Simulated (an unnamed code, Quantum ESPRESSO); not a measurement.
# BeSe (F-43m): converging a phonon run, part 4 of 5

Wanted: convergence of the phonon frequencies of BeSe (F-43m).

Quantum ESPRESSO 7.5; DFT PBE, scalar-relativistic, plane waves, JTH PAW pseudopotentials.

So far. Step 18 (Linear response at Γ, k mesh 12×12×12): The highest optical mode without the LO-TO term lies at 482.0 cm⁻¹, -0.0 from the run before. Step 19 (The series together: k divisions): The optical modes lie up to 2.5 cm⁻¹ from the reference run of the series, and 0.02 cm⁻¹ in the run next to it. These are the frequencies of ph.x before the sum rule. The relaxed cell has a = 5.177 Å (conventional setting).

The database entry behind the starting cell differs from later determinations by our own check (about 1.3 % short), so it need not match the best structure at ambient conditions.

**22. Self-consistent run for the response, conv_thr 1e-06 Ry**

scf.in reads:

```
 &control
    calculation='scf',
    prefix='x',
    outdir='./tmp',
    pseudo_dir='./pseudo',
    tprnfor=.true.,
    tstress=.true.,
 /
 &system
    ibrav=0,
    nat=2,
    ntyp=2,
    ecutwfc=50.0,
    ecutrho=250.0,
    occupations='fixed',
    nbnd=7,
 /
 &electrons
    conv_thr=1.0d-06,
    mixing_beta=0.7,
    electron_maxstep=100,
 /
ATOMIC_SPECIES
 Be      9.0122  Be.upf
 Se     78.9710  Se.upf
CELL_PARAMETERS angstrom
    -2.588494363    0.000000000    2.588494363
     0.000000000    2.588494363    2.588494363
    -2.588494363    2.588494363    0.000000000
ATOMIC_POSITIONS crystal
 Be     0.000000000   0.000000000   0.000000000
 Se     0.250000000   0.250000000   0.250000000
K_POINTS automatic
 8 8 8 0 0 0
```

On the command line:

```sh
$ OMP_NUM_THREADS=1 mpirun -n 2 pw.x -nk 2 -in scf.in > scf.out
```

Output:

```text
[banners, grids, parts of the stress and lines that vanish by symmetry left out]
[banner, memory and clock lines left out]
Program PWSCF v.7.5

[...]
kinetic-energy cutoff     =      50.0000  Ry
     charge density cutoff     =     250.0000  Ry
     scf convergence threshold =      1.0E-06
[...]
Exchange-correlation= SLA PW PBX PBC
                           (   1   4   3   4   0   0   0)
[...]
24 Sym. Ops. (no inversion) found
[...]
number of k points=    29
[...]
End of self-consistent calculation
[...]
highest occupied, lowest unoccupied level (ev):     5.3484    8.0053
!    total energy              =    -218.98254655 Ry
[...]
convergence has been achieved in   5 iterations
[...]
atom    1 type  1   force =     0.00000000    0.00000000    0.00000000
     atom    2 type  2   force =     0.00000000    0.00000000   -0.00000000
     Total force =     0.000000     Total SCF correction =     0.000000
[...]
total   stress  (Ry/bohr**3)                   (kbar)     P=       -0.40
[...]
XML data file, charge density, pseudopotentials, collected wavefunctions
```

Hardware: 2 MPI ranks of Arm Neoverse N1, shared host.

**23. Zone-centre response, conv_thr 1e-06 Ry**

It starts from a fresh copy of the ground state of step 22.

ph.in reads:

```
phonons
 &inputph
    prefix='x',
    outdir='./tmp',
    fildyn='s.dyn',
    tr2_ph=1.0d-18,
    epsil=.true.,
 /
0.000000000 0.000000000 0.000000000
```

On the command line:

```sh
$ OMP_NUM_THREADS=1 mpirun -n 2 ph.x -nk 2 -in ph.in > ph.out
```

Output:

```text
[banners, grids, parts of the stress and lines that vanish by symmetry left out]
[banner, memory and clock lines left out]
Program PHONON v.7.5

[...]
Exchange-correlation= PBE
                           (   1   4   3   4   0   0   0)
[...]
kinetic-energy cut-off    =      50.0000  Ry
     charge density cut-off    =     250.0000  Ry
     convergence threshold     =      1.0E-18
[...]
Exchange-correlation= PBE
                           (   1   4   3   4   0   0   0)
[...]
q = (   0.0000000   0.0000000   0.0000000 )
     25 Sym.Ops. (with q -> -q+G )
     G cutoff =  303.0417  (  15593 G-vectors)     FFT grid: ( 36, 36, 36)
     G cutoff =  242.4334  (  11191 G-vectors)  smooth grid: ( 32, 32, 32)
     number of k points=    29
[...]
Mode symmetry, T_d (-43m)  point group:
[...]
Dielectric constant
[...]
End of electric fields calculation
          Dielectric constant in cartesian axis
[...]
Ey  (        0.00000        1.56295        0.00000 )
      Ez  (        0.00000       -0.00000        1.56295 )
           atom    2  Se    Mean Z*:       -1.58970
      Ex  (       -1.58970       -0.00000        0.00000 )
      Ey  (       -0.00000       -1.58970       -0.00000 )
      Ez  (        0.00000       -0.00000       -1.58970 )
          Effective charges Sum: Mean:       -0.02675
[...]
Effective charges (d Force / dE) in cartesian axis with asr applied:
           atom    1  Be    Mean Z*:        1.57632
[...]
atom    2  Se    Mean Z*:       -1.57632
[...]
q = (    0.000000000   0.000000000   0.000000000 )
[...]
freq (    1) =      -1.275663 [THz] =     -42.551548 [cm-1]
     freq (    2) =      -1.275663 [THz] =     -42.551548 [cm-1]
     freq (    3) =      -1.275663 [THz] =     -42.551548 [cm-1]
     freq (    4) =      14.511612 [THz] =     484.055285 [cm-1]
     freq (    5) =      14.511612 [THz] =     484.055285 [cm-1]
     freq (    6) =      14.511612 [THz] =     484.055285 [cm-1]
[...]
Mode symmetry, T_d (-43m)  point group:
     freq (   1-   3) =        -42.6  [cm-1]   --> T_2  G_15 P_4   I+R
     freq (   4-   6) =        484.1  [cm-1]   --> T_2  G_15 P_4   I+R
```

**24. Ground state, conv_thr 1e-08 Ry**

scf.in: that of step 22 with these lines changed.

```diff
@@ -18,3 +18,3 @@
  &electrons
-    conv_thr=1.0d-06,
+    conv_thr=1.0d-08,
     mixing_beta=0.7,
```

On the command line:

```sh
$ OMP_NUM_THREADS=1 mpirun -n 2 pw.x -nk 2 -in scf.in > scf.out
```

Output:

```text
[banners, grids, parts of the stress and lines that vanish by symmetry left out]
[banner, memory and clock lines left out]
Program PWSCF v.7.5

[...]
kinetic-energy cutoff     =      50.0000  Ry
     charge density cutoff     =     250.0000  Ry
     scf convergence threshold =      1.0E-08
[...]
Exchange-correlation= SLA PW PBX PBC
                           (   1   4   3   4   0   0   0)
[...]
24 Sym. Ops. (no inversion) found
[...]
number of k points=    29
[...]
End of self-consistent calculation
[...]
highest occupied, lowest unoccupied level (ev):     5.3485    8.0057
!    total energy              =    -218.98254656 Ry
[...]
convergence has been achieved in   6 iterations
[...]
atom    1 type  1   force =     0.00000000    0.00000000   -0.00000000
     atom    2 type  2   force =    -0.00000000   -0.00000000    0.00000000
     Total force =     0.000000     Total SCF correction =     0.000000
[...]
total   stress  (Ry/bohr**3)                   (kbar)     P=       -0.57
[...]
XML data file, charge density, pseudopotentials, collected wavefunctions
```

**25. Zone-centre response, conv_thr 1e-08 Ry**

It starts from a fresh copy of the ground state of step 24.

ph.in is that of step 23.

On the command line:

```sh
$ OMP_NUM_THREADS=1 mpirun -n 2 ph.x -nk 2 -in ph.in > ph.out
```

Output:

```text
[banners, grids, parts of the stress and lines that vanish by symmetry left out]
[banner, memory and clock lines left out]
Program PHONON v.7.5

[...]
Exchange-correlation= PBE
                           (   1   4   3   4   0   0   0)
[...]
kinetic-energy cut-off    =      50.0000  Ry
     charge density cut-off    =     250.0000  Ry
     convergence threshold     =      1.0E-18
[...]
Exchange-correlation= PBE
                           (   1   4   3   4   0   0   0)
[...]
q = (   0.0000000   0.0000000   0.0000000 )
     25 Sym.Ops. (with q -> -q+G )
     G cutoff =  303.0417  (  15593 G-vectors)     FFT grid: ( 36, 36, 36)
     G cutoff =  242.4334  (  11191 G-vectors)  smooth grid: ( 32, 32, 32)
     number of k points=    29
[...]
Mode symmetry, T_d (-43m)  point group:
[...]
Dielectric constant
[...]
End of electric fields calculation
          Dielectric constant in cartesian axis
[...]
Ey  (       -0.00000        1.56282        0.00000 )
      Ez  (       -0.00000        0.00000        1.56282 )
           atom    2  Se    Mean Z*:       -1.59002
      Ex  (       -1.59002       -0.00000       -0.00000 )
      Ey  (       -0.00000       -1.59002       -0.00000 )
      Ez  (       -0.00000       -0.00000       -1.59002 )
          Effective charges Sum: Mean:       -0.02720
[...]
Effective charges (d Force / dE) in cartesian axis with asr applied:
           atom    1  Be    Mean Z*:        1.57642
[...]
atom    2  Se    Mean Z*:       -1.57642
[...]
q = (    0.000000000   0.000000000   0.000000000 )
[...]
freq (    1) =      -1.383939 [THz] =     -46.163223 [cm-1]
     freq (    2) =      -1.383939 [THz] =     -46.163223 [cm-1]
     freq (    3) =      -1.383939 [THz] =     -46.163223 [cm-1]
     freq (    4) =      14.435419 [THz] =     481.513736 [cm-1]
     freq (    5) =      14.435419 [THz] =     481.513736 [cm-1]
     freq (    6) =      14.435419 [THz] =     481.513736 [cm-1]
[...]
Mode symmetry, T_d (-43m)  point group:
     freq (   1-   3) =        -46.2  [cm-1]   --> T_2  G_15 P_4   I+R
     freq (   4-   6) =        481.5  [cm-1]   --> T_2  G_15 P_4   I+R
```

Hardware: 2 MPI ranks.

**26. Self-consistent run for the response, conv_thr 1e-10 Ry**

scf.in: that of step 24 with these lines changed.

```diff
@@ -18,3 +18,3 @@
  &electrons
-    conv_thr=1.0d-08,
+    conv_thr=1.0d-10,
     mixing_beta=0.7,
```

On the command line:

```sh
$ OMP_NUM_THREADS=1 mpirun -n 2 pw.x -nk 2 -in scf.in > scf.out
```

Output:

```text
[banners, grids, parts of the stress and lines that vanish by symmetry left out]
[banner, memory and clock lines left out]
Program PWSCF v.7.5

[...]
kinetic-energy cutoff     =      50.0000  Ry
     charge density cutoff     =     250.0000  Ry
     scf convergence threshold =      1.0E-10
[...]
Exchange-correlation= SLA PW PBX PBC
                           (   1   4   3   4   0   0   0)
[...]
24 Sym. Ops. (no inversion) found
[...]
number of k points=    29
[...]
End of self-consistent calculation
[...]
highest occupied, lowest unoccupied level (ev):     5.3485    8.0058
!    total energy              =    -218.98254656 Ry
[...]
convergence has been achieved in   7 iterations
[...]
atom    1 type  1   force =     0.00000000    0.00000000    0.00000000
     atom    2 type  2   force =     0.00000000    0.00000000   -0.00000000
     Total force =     0.000000     Total SCF correction =     0.000000
[...]
total   stress  (Ry/bohr**3)                   (kbar)     P=       -0.53
[...]
XML data file, charge density, pseudopotentials, collected wavefunctions
```

Hardware: 2 MPI ranks.

**27. Linear response at Γ, conv_thr 1e-10 Ry**

It starts from a fresh copy of the ground state of step 26.

ph.in is that of step 25.

On the command line:

```sh
$ OMP_NUM_THREADS=1 mpirun -n 2 ph.x -nk 2 -in ph.in > ph.out
```

Output:

```text
[banners, grids, parts of the stress and lines that vanish by symmetry left out]
[banner, memory and clock lines left out]
Program PHONON v.7.5

[...]
Exchange-correlation= PBE
                           (   1   4   3   4   0   0   0)
[...]
kinetic-energy cut-off    =      50.0000  Ry
     charge density cut-off    =     250.0000  Ry
     convergence threshold     =      1.0E-18
[...]
Exchange-correlation= PBE
                           (   1   4   3   4   0   0   0)
[...]
q = (   0.0000000   0.0000000   0.0000000 )
     25 Sym.Ops. (with q -> -q+G )
     G cutoff =  303.0417  (  15593 G-vectors)     FFT grid: ( 36, 36, 36)
     G cutoff =  242.4334  (  11191 G-vectors)  smooth grid: ( 32, 32, 32)
     number of k points=    29
[...]
Mode symmetry, T_d (-43m)  point group:
[...]
Dielectric constant
[...]
End of electric fields calculation
          Dielectric constant in cartesian axis
[...]
Ey  (        0.00000        1.56284        0.00000 )
      Ez  (        0.00000        0.00000        1.56284 )
           atom    2  Se    Mean Z*:       -1.59000
      Ex  (       -1.59000        0.00000        0.00000 )
      Ey  (        0.00000       -1.59000       -0.00000 )
      Ez  (        0.00000       -0.00000       -1.59000 )
          Effective charges Sum: Mean:       -0.02716
[...]
Effective charges (d Force / dE) in cartesian axis with asr applied:
           atom    1  Be    Mean Z*:        1.57642
[...]
atom    2  Se    Mean Z*:       -1.57642
[...]
q = (    0.000000000   0.000000000   0.000000000 )
[...]
freq (    1) =      -1.359941 [THz] =     -45.362738 [cm-1]
     freq (    2) =      -1.359941 [THz] =     -45.362738 [cm-1]
     freq (    3) =      -1.359941 [THz] =     -45.362738 [cm-1]
     freq (    4) =      14.453799 [THz] =     482.126825 [cm-1]
     freq (    5) =      14.453799 [THz] =     482.126825 [cm-1]
     freq (    6) =      14.453799 [THz] =     482.126825 [cm-1]
[...]
Mode symmetry, T_d (-43m)  point group:
     freq (   1-   3) =        -45.4  [cm-1]   --> T_2  G_15 P_4   I+R
     freq (   4-   6) =        482.1  [cm-1]   --> T_2  G_15 P_4   I+R
```

The highest optical mode without the LO-TO term lies at 482.1 cm⁻¹, +0.6 from the run before; 24 response iterations.

**28. Self-consistent run for the response, conv_thr 1e-12 Ry**

scf.in: that of step 26 with these lines changed.

```diff
@@ -18,3 +18,3 @@
  &electrons
-    conv_thr=1.0d-10,
+    conv_thr=1.0d-12,
     mixing_beta=0.7,
```

On the command line:

```sh
$ OMP_NUM_THREADS=1 mpirun -n 2 pw.x -nk 2 -in scf.in > scf.out
```

Output:

```text
[banners, grids, parts of the stress and lines that vanish by symmetry left out]
[banner, memory and clock lines left out]
Program PWSCF v.7.5

[...]
kinetic-energy cutoff     =      50.0000  Ry
     charge density cutoff     =     250.0000  Ry
     scf convergence threshold =      1.0E-12
[...]
Exchange-correlation= SLA PW PBX PBC
                           (   1   4   3   4   0   0   0)
[...]
24 Sym. Ops. (no inversion) found
[...]
number of k points=    29
[...]
End of self-consistent calculation
[...]
highest occupied, lowest unoccupied level (ev):     5.3485    8.0058
!    total energy              =    -218.98254656 Ry
[...]
convergence has been achieved in   9 iterations
[...]
atom    1 type  1   force =     0.00000000    0.00000000    0.00000000
     atom    2 type  2   force =    -0.00000000   -0.00000000    0.00000000
     Total force =     0.000000     Total SCF correction =     0.000000
[...]
total   stress  (Ry/bohr**3)                   (kbar)     P=       -0.54
[...]
XML data file, charge density, pseudopotentials, collected wavefunctions
```

**29. Linear response at Γ, conv_thr 1e-12 Ry**

It starts from a fresh copy of the ground state of step 28.

ph.in is that of step 27.

On the command line:

```sh
$ OMP_NUM_THREADS=1 mpirun -n 2 ph.x -nk 2 -in ph.in > ph.out
```

Output:

```text
[banners, grids, parts of the stress and lines that vanish by symmetry left out]
[banner, memory and clock lines left out]
Program PHONON v.7.5

[...]
Exchange-correlation= PBE
                           (   1   4   3   4   0   0   0)
[...]
kinetic-energy cut-off    =      50.0000  Ry
     charge density cut-off    =     250.0000  Ry
     convergence threshold     =      1.0E-18
[...]
Exchange-correlation= PBE
                           (   1   4   3   4   0   0   0)
[...]
q = (   0.0000000   0.0000000   0.0000000 )
     25 Sym.Ops. (with q -> -q+G )
     G cutoff =  303.0417  (  15593 G-vectors)     FFT grid: ( 36, 36, 36)
     G cutoff =  242.4334  (  11191 G-vectors)  smooth grid: ( 32, 32, 32)
     number of k points=    29
[...]
Mode symmetry, T_d (-43m)  point group:
[...]
Dielectric constant
[...]
End of electric fields calculation
          Dielectric constant in cartesian axis
[...]
Ey  (       -0.00000        1.56283       -0.00000 )
      Ez  (        0.00000        0.00000        1.56283 )
           atom    2  Se    Mean Z*:       -1.59001
      Ex  (       -1.59001       -0.00000       -0.00000 )
      Ey  (       -0.00000       -1.59001       -0.00000 )
      Ez  (       -0.00000       -0.00000       -1.59001 )
          Effective charges Sum: Mean:       -0.02718
[...]
Effective charges (d Force / dE) in cartesian axis with asr applied:
           atom    1  Be    Mean Z*:        1.57642
[...]
atom    2  Se    Mean Z*:       -1.57642
[...]
q = (    0.000000000   0.000000000   0.000000000 )
[...]
freq (    1) =      -1.364300 [THz] =     -45.508141 [cm-1]
     freq (    2) =      -1.364300 [THz] =     -45.508141 [cm-1]
     freq (    3) =      -1.364300 [THz] =     -45.508141 [cm-1]
     freq (    4) =      14.450567 [THz] =     482.019031 [cm-1]
     freq (    5) =      14.450567 [THz] =     482.019031 [cm-1]
     freq (    6) =      14.450567 [THz] =     482.019031 [cm-1]
[...]
Mode symmetry, T_d (-43m)  point group:
     freq (   1-   3) =        -45.5  [cm-1]   --> T_2  G_15 P_4   I+R
     freq (   4-   6) =        482.0  [cm-1]   --> T_2  G_15 P_4   I+R
```

The highest optical mode without the LO-TO term lies at 482.0 cm⁻¹, -0.1 from the run before; 24 response iterations.

**30. The series together: conv_thr**

No sum rule. Series, by row:

```csv
conv_thr (Ry),mode 1 (cm⁻¹),mode 2 (cm⁻¹),mode 3 (cm⁻¹),mode 4 (cm⁻¹),mode 5 (cm⁻¹),mode 6 (cm⁻¹),mean ε∞,pressure (GPa)
1.00e-4,-106.5,-106.5,-106.5,417.5,417.5,417.5,6.068,-0.29
1.00e-6,-42.55,-42.55,-42.55,484.1,484.1,484.1,6.102,-0.04
1.00e-8,-46.16,-46.16,-46.16,481.5,481.5,481.5,6.103,-0.06
1.00e-10,-45.36,-45.36,-45.36,482.1,482.1,482.1,6.103,-0.05
1.00e-12,-45.51,-45.51,-45.51,482,482,482,6.103,-0.05
```

Shifts of the modes along the series. The frequency less that of the tightest run, optical mode 1 by log10 conv_thr:

```
log10 conv_thr  frequency less that of the tightest run, optical mode 1 (cm⁻¹)
        -12.00                                                               0
        -10.00                                                            0.11
         -8.00                                                           -0.51
         -6.00                                                            2.04
         -4.00                                                           -64.5
```

The loosest runs are far off; in its optical modes the run next to the reference lies 0.11 cm⁻¹ from it.

(Part 4 of 5 ends here.)

[Host names and launcher messages were left out of these logs when they were recorded.]

[Logs are printed without paths, hosts, clocks, repeated set-up lines and the standing remarks that a program may print on its own settings, such as how far it seeks lower states.]

[Hosts, paths, dates, database ids (printed as entryN), source tags and the programs' standing remarks are cut or masked in the printed files.]
